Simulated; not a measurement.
**Charge state +1 of H_i (4-fold void) in MgH2 (P4_2/mnm)**

How does the lattice of MgH2 (P4_2/mnm) respond to H_i (4-fold void) at charge +1, and which states lie at the filling edge? The model is a cell of 72 host atoms with 1 H put in.

Program: an electronic-structure code. Level of theory: plane-wave PAW DFT, PBEsol; relaxation and single points of a defect supercell at fixed charge in a uniform background. Results are calculated unless marked as measured.

**1. The starting structure**

The cell holds 73 atoms: 24 Mg and 49 H. Cell: a = 8.954 Å, b = 8.954 Å, c = 9.023 Å, α = 90.0°, β = 90.0°, γ = 90.0°. It derives from MgH2 (space group P4_2/mnm). Nearest the centre at fractional (0.250, 0.000, 0.750): H73 at 0.00 Å, H33 at 1.79 Å, H36 at 1.79 Å, H16 at 1.79 Å, H17 at 1.79 Å, Mg31 at 2.36 Å, Mg14 at 2.36 Å, Mg50 at 2.36 Å. The cell carries charge +1.

Structure file:

```xyz
73
Lattice="8.9544 0.0000 0.0000 0.0000 8.9544 0.0000 0.0000 0.0000 9.0232" Properties=species:S:1:pos:R:3 pbc="T T T"
Mg    2.2386    2.2386    1.5039
Mg    0.0000    0.0000    0.0000
H     3.1141    3.1141    0.0000
H     3.6017    0.8755    1.5039
H     1.3631    1.3631    0.0000
H     0.8755    3.6017    1.5039
Mg    2.2386    2.2386    4.5116
Mg    0.0000    0.0000    3.0077
H     3.1141    3.1141    3.0077
H     3.6017    0.8755    4.5116
H     1.3631    1.3631    3.0077
H     0.8755    3.6017    4.5116
Mg    2.2386    2.2386    7.5194
Mg    0.0000    0.0000    6.0155
H     3.1141    3.1141    6.0155
H     3.6017    0.8755    7.5194
H     1.3631    1.3631    6.0155
H     0.8755    3.6017    7.5194
Mg    2.2386    6.7158    1.5039
Mg    0.0000    4.4772    0.0000
H     3.1141    7.5913    0.0000
H     3.6017    5.3527    1.5039
H     1.3631    5.8403    0.0000
H     0.8755    8.0789    1.5039
Mg    2.2386    6.7158    4.5116
Mg    0.0000    4.4772    3.0077
H     3.1141    7.5913    3.0077
H     3.6017    5.3527    4.5116
H     1.3631    5.8403    3.0077
H     0.8755    8.0789    4.5116
Mg    2.2386    6.7158    7.5194
Mg    0.0000    4.4772    6.0155
H     3.1141    7.5913    6.0155
H     3.6017    5.3527    7.5194
H     1.3631    5.8403    6.0155
H     0.8755    8.0789    7.5194
Mg    6.7158    2.2386    1.5039
Mg    4.4772    0.0000    0.0000
H     7.5913    3.1141    0.0000
H     8.0789    0.8755    1.5039
H     5.8403    1.3631    0.0000
H     5.3527    3.6017    1.5039
Mg    6.7158    2.2386    4.5116
Mg    4.4772    0.0000    3.0077
H     7.5913    3.1141    3.0077
H     8.0789    0.8755    4.5116
H     5.8403    1.3631    3.0077
H     5.3527    3.6017    4.5116
Mg    6.7158    2.2386    7.5194
Mg    4.4772    0.0000    6.0155
H     7.5913    3.1141    6.0155
H     8.0789    0.8755    7.5194
H     5.8403    1.3631    6.0155
H     5.3527    3.6017    7.5194
Mg    6.7158    6.7158    1.5039
Mg    4.4772    4.4772    0.0000
H     7.5913    7.5913    0.0000
H     8.0789    5.3527    1.5039
H     5.8403    5.8403    0.0000
H     5.3527    8.0789    1.5039
Mg    6.7158    6.7158    4.5116
Mg    4.4772    4.4772    3.0077
H     7.5913    7.5913    3.0077
H     8.0789    5.3527    4.5116
H     5.8403    5.8403    3.0077
H     5.3527    8.0789    4.5116
Mg    6.7158    6.7158    7.5194
Mg    4.4772    4.4772    6.0155
H     7.5913    7.5913    6.0155
H     8.0789    5.3527    7.5194
H     5.8403    5.8403    6.0155
H     5.3527    8.0789    7.5194
H     2.2386    0.0000    6.7674
```

The host's dielectric constants go in as inputs: (4.16, 4.16, 4.21) for the electrons alone, (11.89, 11.89, 8.50) with the ions, from a response run on this crystal (DFPT, PBEsol) at that run's own cell.

The cell's shortest repeat is 9.0 Å.

**2. Relaxing the atoms, PBEsol**

Each atom starts 0.05 Å or so off its site in a random direction: a symmetric start keeps its symmetry, and would miss off-centre moves and Jahn–Teller distortions. Forces are taken at the zone centre alone. The cell holds 1 electron fewer than the neutral one, with a uniform background that keeps it neutral on the whole.

File qp1.relax_smeared/input.yaml:

```yaml
crystal:
  lattice:
    - [4.47718515, 0.0, 0.0]
    - [0.0, 4.47718515, 0.0]
    - [0.0, 0.0, 3.0077407]
  atoms:
    - { symbol: Mg, position: [0.5, 0.5, 0.5] }
    - { symbol: Mg, position: [0.0, 0.0, 0.0] }
    - { symbol: H, position: [0.69554375, 0.69554375, 0.0] }
    - { symbol: H, position: [0.80445625, 0.19554375, 0.5] }
    - { symbol: H, position: [0.30445625, 0.30445625, 0.0] }
    - { symbol: H, position: [0.19554375, 0.80445625, 0.5] }
  supercell: [2, 2, 3]
  defects: [{ interstitial: { symbol: H, position: [0.25, 0.0, 0.75] } }]
total_charge: 1
basis:
  ecutwfc: 420
  xc_grid: 2
hamiltonian:
  xc: pbesol
kpoints:
  mp_grid: { grid: [1, 1, 1] }
scf:
  occupations: { method: fermi_dirac, width: 0.01 }
  max_iter: 100
output:
  forces: true
  charged_corrections: { epsilon: [4.16, 4.16, 4.21], static_epsilon: [11.89, 11.89, 8.5] }
relax:
  f_tol: 0.01
  max_steps: 80
  random_displacement: { amplitude: 0.05, seed: 9168 }
checkpoint:
  write: "../qp1.relax_smeared.run"
  compress: false
  write_wavefunctions: true
  write_every: 100000
```

Run with:

```console
$ dft run input.yaml --threads 4 --pin off --max-ram 7536MiB --backend cpu --events-out ev --progress --plain --runs-dir out
```

Numbers of over 12 decimals in the logs are rounded to 6 here.

The log of the run:

```text
[... repeated set-up lines and file paths are left out, and long positions are rounded to six places ...]
Engine: dft, aarch64-unknown-linux-gnu
Pseudopotentials: kind: paw
Pseudopotential: Mg, paw, valence charge 10, recommended cutoff 420 eV (normal), Mg.paw
Pseudopotential: H, paw, valence charge 1, recommended cutoff 420 eV (normal), H.paw
Functional definition: PBEsol
  exchange = pbesol_x
  correlation = pbesol_c
Crystal: 73 atoms, lattice volume = 723.489 Å³
Basis set: ecut = 420 eV, 14111 PW (Γ), exchange–correlation on 120×120×128 points (8 copies of the dense FFT grid, shifted against one another)
Bands: 217, of which v1, the nominal top of the filled ones, is band 144 counted from 1 (143 counted from 0)
Symmetry: 1 space group operations
k-points: 1
Non-local potential: Mg, projectors of the file, l = 0: 3, l = 1: 2, l = 2: 1
Non-local potential: H, projectors of the file, l = 0: 2, l = 1: 1
PAW form: soft (Blöchl's): semilocal exchange-correlation on the pseudo side does not see the compensation charge
PAW frozen core: Mg, regenerated for the run's functional, and the local potential with it (the file was generated under x = pbe(κ = 0.804, μ = 0.219515), c = pbe(β = 0.066725))
PAW one-centre angular grid: Mg, 110 points (default); XC on 64 Gauss nodes
PAW one-centre angular grid: H, 110 points (default); XC on 64 Gauss nodes
Initial density: superposition of atomic densities (neutral atoms scaled as one to the charged cell's electrons: chi_scale 0, normalization atom), corrected by the library's trained network
Initial wavefunctions: pseudopotential atomic-orbital guess
Functional: x = pbesol(κ = 0.804, μ = 0.123457), c = pbesol(β = 0.046)
SCF iter   1: F=—  HF=-46669.108928 eV  |F-HF|=—  |Δ(HF+E_count)|=         —  Δρ=1.29e-2  dr2=2.04e0  ethr=1.77e-3  ⟨swp⟩=6.0  Hψ=876  notcnv=0  defer=26
preconditioner: auto → Resta (q_TF=auto, 2.340 Å⁻¹)  ε∞=2.8  [insulator: Δε(μ)=2.289 eV  Ē_g=9.990 eV  σ=0.010 eV  W_gap=1.00  n_scr=170 (ndim 8)  ℏωp=13.5 eV  f_vac=0.000  D(μ)=0.00/eV (n_scr^D=0)  ε∞_Penn≈2.8]
SCF iter   2: F=—  HF=-46668.503180 eV  |F-HF|=—  |Δ(HF+E_count)|=   6.06e-1  Δρ=5.65e-3  dr2=3.38e-1  ethr=7.07e-4  ⟨swp⟩=2.0  Hψ=256  notcnv=0  defer=67
SCF iter   3: F=—  HF=-46668.374369 eV  |F-HF|=—  |Δ(HF+E_count)|=   1.29e-1  Δρ=1.27e-3  dr2=1.51e-2  ethr=1.17e-4  ⟨swp⟩=3.0  Hψ=210  notcnv=0  defer=67
SCF iter   4: F=—  HF=-46668.370960 eV  |F-HF|=—  |Δ(HF+E_count)|=   3.41e-3  Δρ=2.30e-4  dr2=4.03e-4  ethr=5.24e-6  ⟨swp⟩=2.0  Hψ=304  notcnv=0  defer=67
SCF iter   5: F=—  HF=-46668.371352 eV  |F-HF|=—  |Δ(HF+E_count)|=   3.92e-4  Δρ=4.61e-5  dr2=2.36e-5  ethr=1.40e-7  ⟨swp⟩=2.0  Hψ=198  notcnv=0  defer=67
SCF iter   6: F=-46668.371355 eV  HF=-46668.371354 eV  |F-HF|=2.09e-7  |Δ(HF+E_count)|=   2.00e-6  Δρ=1.14e-5  dr2=9.16e-7  ethr=8.68e-10  ⟨swp⟩=4.0  Hψ=557  notcnv=0
SCF 1 converged in 6 iterations: F = -46668.371355 eV  dr2 = 9.16e-7
  greatest PAW one-centre occupation: 1.000 electrons in one spin orbital (limit 2), on the Mg atom at site 48 (counted from 0), in its partial waves of l = 0
relax step   1: F+E_penalty+E_count = -46668.37135464 eV  Δ(F+E_penalty+E_count) = +0.000e0 eV  max|allowed force component| = 1.169e0 eV/Å  Δτ_max = 0.0000 Å  (6 SCF iters, dr2 threshold 2.50e-6 eV, accepted)
[... the SCF cycles and remarks between the steps are left out from here to the last step ...]
relax step   2: F+E_penalty+E_count = -46669.65625676 eV  Δ(F+E_penalty+E_count) = -1.285e0 eV  max|allowed force component| = 5.339e-1 eV/Å  Δτ_max = 0.1949 Å  (5 SCF iters, dr2 threshold 8.54e-5 eV, accepted)
relax step   3: F+E_penalty+E_count = -46670.05484564 eV  Δ(F+E_penalty+E_count) = -3.986e-1 eV  max|allowed force component| = 1.014e0 eV/Å  Δτ_max = 0.1922 Å  (5 SCF iters, dr2 threshold 1.78e-5 eV, accepted)
relax step   4: F+E_penalty+E_count = -46670.36662574 eV  Δ(F+E_penalty+E_count) = -3.118e-1 eV  max|allowed force component| = 8.005e-1 eV/Å  Δτ_max = 0.1951 Å  (4 SCF iters, dr2 threshold 1.00e-4 eV, accepted)
relax step   5: F+E_penalty+E_count = -46670.54259723 eV  Δ(F+E_penalty+E_count) = -1.760e-1 eV  max|allowed force component| = 9.951e-1 eV/Å  Δτ_max = 0.1995 Å  (4 SCF iters, dr2 threshold 1.00e-4 eV, accepted)
relax step   6: F+E_penalty+E_count = -46670.71368153 eV  Δ(F+E_penalty+E_count) = -1.711e-1 eV  max|allowed force component| = 4.074e-1 eV/Å  Δτ_max = 0.2000 Å  (4 SCF iters, dr2 threshold 1.00e-4 eV, accepted)
relax step   7: F+E_penalty+E_count = -46670.89586116 eV  Δ(F+E_penalty+E_count) = -1.822e-1 eV  max|allowed force component| = 2.635e-1 eV/Å  Δτ_max = 0.1635 Å  (5 SCF iters, dr2 threshold 2.78e-5 eV, accepted)
relax step   8: F+E_penalty+E_count = -46670.98179609 eV  Δ(F+E_penalty+E_count) = -8.593e-2 eV  max|allowed force component| = 4.714e-1 eV/Å  Δτ_max = 0.1949 Å  (5 SCF iters, dr2 threshold 1.16e-5 eV, accepted)
relax step   9: F+E_penalty+E_count = -46671.05310878 eV  Δ(F+E_penalty+E_count) = -7.131e-2 eV  max|allowed force component| = 2.286e-1 eV/Å  Δτ_max = 0.2000 Å  (4 SCF iters, dr2 threshold 9.30e-5 eV, accepted)
relax step  10: F+E_penalty+E_count = -46671.08543444 eV  Δ(F+E_penalty+E_count) = -3.233e-2 eV  max|allowed force component| = 2.545e-1 eV/Å  Δτ_max = 0.1953 Å  (5 SCF iters, dr2 threshold 1.23e-5 eV, accepted)
relax step  11: F+E_penalty+E_count = -46671.09721594 eV  Δ(F+E_penalty+E_count) = -1.178e-2 eV  max|allowed force component| = 2.630e-2 eV/Å  Δτ_max = 0.1052 Å  (5 SCF iters, dr2 threshold 1.52e-5 eV, accepted)
relax step  12: F+E_penalty+E_count = -46671.09866845 eV  Δ(F+E_penalty+E_count) = -1.453e-3 eV  max|allowed force component| = 7.818e-3 eV/Å  Δτ_max = 0.0164 Å  (5 SCF iters, accepted)
SCF iter   1: F=—  HF=-46671.098624 eV  |F-HF|=—  |Δ(HF+E_count)|=         —  Δρ=4.07e-4  dr2=7.86e-4  ethr=2.13e-6  ⟨swp⟩=5.0  Hψ=511  notcnv=0  defer=64
SCF iter   2: F=—  HF=-46671.098482 eV  |F-HF|=—  |Δ(HF+E_count)|=   1.42e-4  Δρ=1.90e-4  dr2=1.73e-4  ethr=2.73e-7  ⟨swp⟩=2.0  Hψ=252  notcnv=0  defer=65
SCF iter   3: F=—  HF=-46671.098448 eV  |F-HF|=—  |Δ(HF+E_count)|=   3.43e-5  Δρ=1.68e-5  dr2=2.41e-6  ethr=6.02e-8  ⟨swp⟩=2.0  Hψ=196  notcnv=0  defer=65
SCF iter   4: F=—  HF=-46671.098734 eV  |F-HF|=—  |Δ(HF+E_count)|=   2.86e-4  Δρ=2.59e-6  dr2=5.93e-8  ethr=3.47e-11  ⟨swp⟩=3.0  Hψ=675  notcnv=0
SCF iter   5: F=-46671.098734 eV  HF=-46671.098734 eV  |F-HF|=5.38e-10  |Δ(HF+E_count)|=   3.72e-8  Δρ=5.36e-7  dr2=1.95e-9  ethr=2.06e-11  ⟨swp⟩=2.0  Hψ=531  notcnv=0
SCF 13 converged in 5 iterations: F = -46671.098734 eV  dr2 = 1.95e-9
relax step  13: F+E_penalty+E_count = -46671.09873372 eV  Δ(F+E_penalty+E_count) = -6.526e-5 eV  max|allowed force component| = 4.769e-3 eV/Å  Δτ_max = 0.0116 Å  (5 SCF iters, accepted)
NSCF: frozen V_eff on 1 k-points
the band table was solved once a step of the walk had ended and its energy, with any forces and stress, was formed, with the checks that follow a solve (939 applications of the Hamiltonian). They found nothing against the state; [...]
SCF converged after 5 iterations
Free energy (F): -46671.098734 eV
Harris-Foulkes:  -46671.098734 eV  (|F-HF|=5.38e-10)
Internal energy: -46671.098734 eV  (E = F + TS)
E sigma→0 (E₀):  -46671.098734 eV
Fermi energy:    3.920444 eV
--- Per-component energies (eV) ---
  E_band       = -8940.910616
  E_kinetic    = 2494.653271
  E_local      = -41244.673145  (includes V_loc(G=0)·N_el)
  E_nonlocal   = 2366.526284
  E_hartree    = 14782.903383
  E_xc         = -1124.066923
  E_vxc        = -1460.868359  (∫ρ·V_xc dr)
  E_paw        = -6767.471524  (= ΣΔE_a)
  E_vpaw       = -662.294335  (= ΣTr[D̂ρ^β])
  E_aug_tail   = -0.061792  (compensation charges beyond the density's cutoff)
  E_ewald      = -17180.320981
  E_core_change = 1.412694  (= ΣΔE_core)
  E_smearing   = -0.000000  (= −TS)
  E_closure    = -0.000000  (closes the sum)
  E_deformation_potential = 10.183689  (in the stress; not in F)
  Σ components = -46671.098734   (vs F -46671.098734, Δ=0.00e0)
--- Forces (eV/Å), atoms counted from 1 ---
  atom   1  Mg     0.00245523     0.00084387     0.00003756
  atom   2  Mg     0.00102842    -0.00024159    -0.00029508
  [... 10 atoms left out ...]
  atom  13  Mg     0.00034047     0.00221258     0.00124689
  atom  14  Mg     0.00120114    -0.00045650     0.00017625
  [... 1 atom left out ...]
  atom  16  H     -0.00249773    -0.00305092    -0.00063698
  atom  17  H      0.00131844    -0.00297832     0.00130641
  [... 3 atoms left out ...]
  atom  21  H     -0.00308775     0.00183710    -0.00153949
  [... 9 atoms left out ...]
  atom  31  Mg     0.00183768     0.00056205    -0.00078600
  [... 1 atom left out ...]
  atom  33  H     -0.00248642     0.00333651     0.00206223
  [... 2 atoms left out ...]
  atom  36  H      0.00465891     0.00476900    -0.00077623
  [... 13 atoms left out ...]
  atom  50  Mg     0.00253527    -0.00089036    -0.00115529
  [... 22 atoms left out ...]
  atom  73  H     -0.00217255    -0.00395187    -0.00006158
  max |Σ_I F_I| component: 4.10e-6 eV/Å
--- Charged-cell corrections in eV (Makov–Payne, q = +1.000 e, ε = [11.890, 11.890, 8.500]) ---
  F (periodic)     = -46671.098734  (uncorrected; the corrections below are reported, never added to it)
  E_corr1          = +0.211756  (monopole, q²α_M/2ε̄L, of the cell on which ε is isotropic)
  F Makov-Payne    = -46670.886978  (F + E_corr1; no measured alignment; for a localised charge, not one spread in a band: unchecked)
  no potential alignment in this run, which stands beside a crystal: run the host's input off dft write-host-input, and read the two finished runs by dft place-levels (neither reads a slab, a wire or a sheet, whose cell leaves a vacuum)
--- Band table (eV) ---
  k-point 0: bands = ["-71.5292", "-71.5282", "-71.4553", "-71.2491", [... 209 left out ...] "13.7539", "13.7689", "13.8086", "13.9969"]
--- Relaxed structure (13 steps of the walk, 13 accepted, 0 SCFs on fresh bases) ---
  F+E_penalty+E_count = -46671.09873372 eV   max|allowed force component| = 4.769e-3 eV/Å
  atoms:
    - { symbol: Mg, position: [0.252871, 0.250535, 0.166672] }
    - { symbol: Mg, position: [-0.021099, 0.024283, 0.015919] }
    [... 10 atoms left out ...]
    - { symbol: Mg, position: [0.254393, 0.252679, 0.832848] }
    - { symbol: Mg, position: [-0.021161, 0.024249, 0.649820] }
    [... 1 atom left out ...]
    - { symbol: H, position: [0.406090, 0.099386, 0.832883] }
    - { symbol: H, position: [0.152949, 0.147058, 0.669742] }
    [... 3 atoms left out ...]
    - { symbol: H, position: [0.345413, 0.850255, -0.007509] }
    [... 9 atoms left out ...]
    - { symbol: Mg, position: [0.278953, 0.724148, 0.832866] }
    [... 1 atom left out ...]
    - { symbol: H, position: [0.345407, 0.850200, 0.673210] }
    [... 2 atoms left out ...]
    - { symbol: H, position: [0.074280, 0.866309, 0.832990] }
    [... 13 atoms left out ...]
    - { symbol: Mg, position: [0.502562, 0.000797, 0.666359] }
    [... 22 atoms left out ...]
    - { symbol: H, position: [0.136232, -0.071663, 0.832937] }
```

Wall time 26 s (4 threads of Arm Neoverse V2, shared host); peak memory 0.82 GiB; 94 s of CPU time.

The steps of the relaxation:

```
step  energy less that of the first step (eV)  largest force component (eV/Å)
   1                                   0.0000                          1.1688
   2                                  -1.2849                          0.5339
   3                                  -1.6835                          1.0140
   4                                  -1.9953                          0.8005
   5                                  -2.1712                          0.9951
   6                                  -2.3423                          0.4074
   7                                  -2.5245                          0.2635
   8                                  -2.6104                          0.4714
   9                                  -2.6818                          0.2286
  10                                  -2.7141                          0.2545
  11                                  -2.7259                          0.0263
  12                                  -2.7273                          0.0078
  13                                  -2.7274                          0.0048
```

The atoms that moved most (Å, from the sites as typed, ahead of the random displacement, the mean shift of all atoms taken out):

```
atom      dx      dy      dz  length
 H73  -1.018  -0.639   0.742   1.413
 H36  -0.210  -0.319  -0.009   0.382
Mg31   0.259  -0.229  -0.010   0.346
Mg14  -0.189   0.220  -0.158   0.330
 Mg2  -0.189   0.220   0.138   0.321
 H34   0.158  -0.127  -0.010   0.203
 H46  -0.040   0.073  -0.160   0.181
 H40  -0.040   0.073   0.140   0.163
```

The largest force component ends at 0.0048 eV/Å, within the tolerance of 0.01 eV/Å. The energy fell by 2.73 eV, counted from the randomly displaced start.

Neighbours of H73 at the end:

```
atom  distance (Å)
 H36         0.785
Mg31         2.231
 Mg2         2.334
Mg14         2.335
  H5         2.453
 H17         2.455
 H21         2.464
 H33         2.465
```

Among the atoms that came to bonding distance: H36–H73 0.79 Å (from 1.79).

(Continued in part 2 of 2.)

[Logs are printed without paths, hosts, clocks, repeated set-up lines and the standing remarks that a program may print on its own settings, such as how far it seeks lower states.]

[Hosts, paths, dates, database ids (printed as entryN), source tags and the programs' standing remarks are cut or masked in the printed files.]

[A defect's name tells the site on which it was built; relaxed atoms can leave that site.]

[For some hosts the program warned that the k-mesh of the response run may be too coarse for force constants and the static dielectric constant; such warnings are not shown here.]
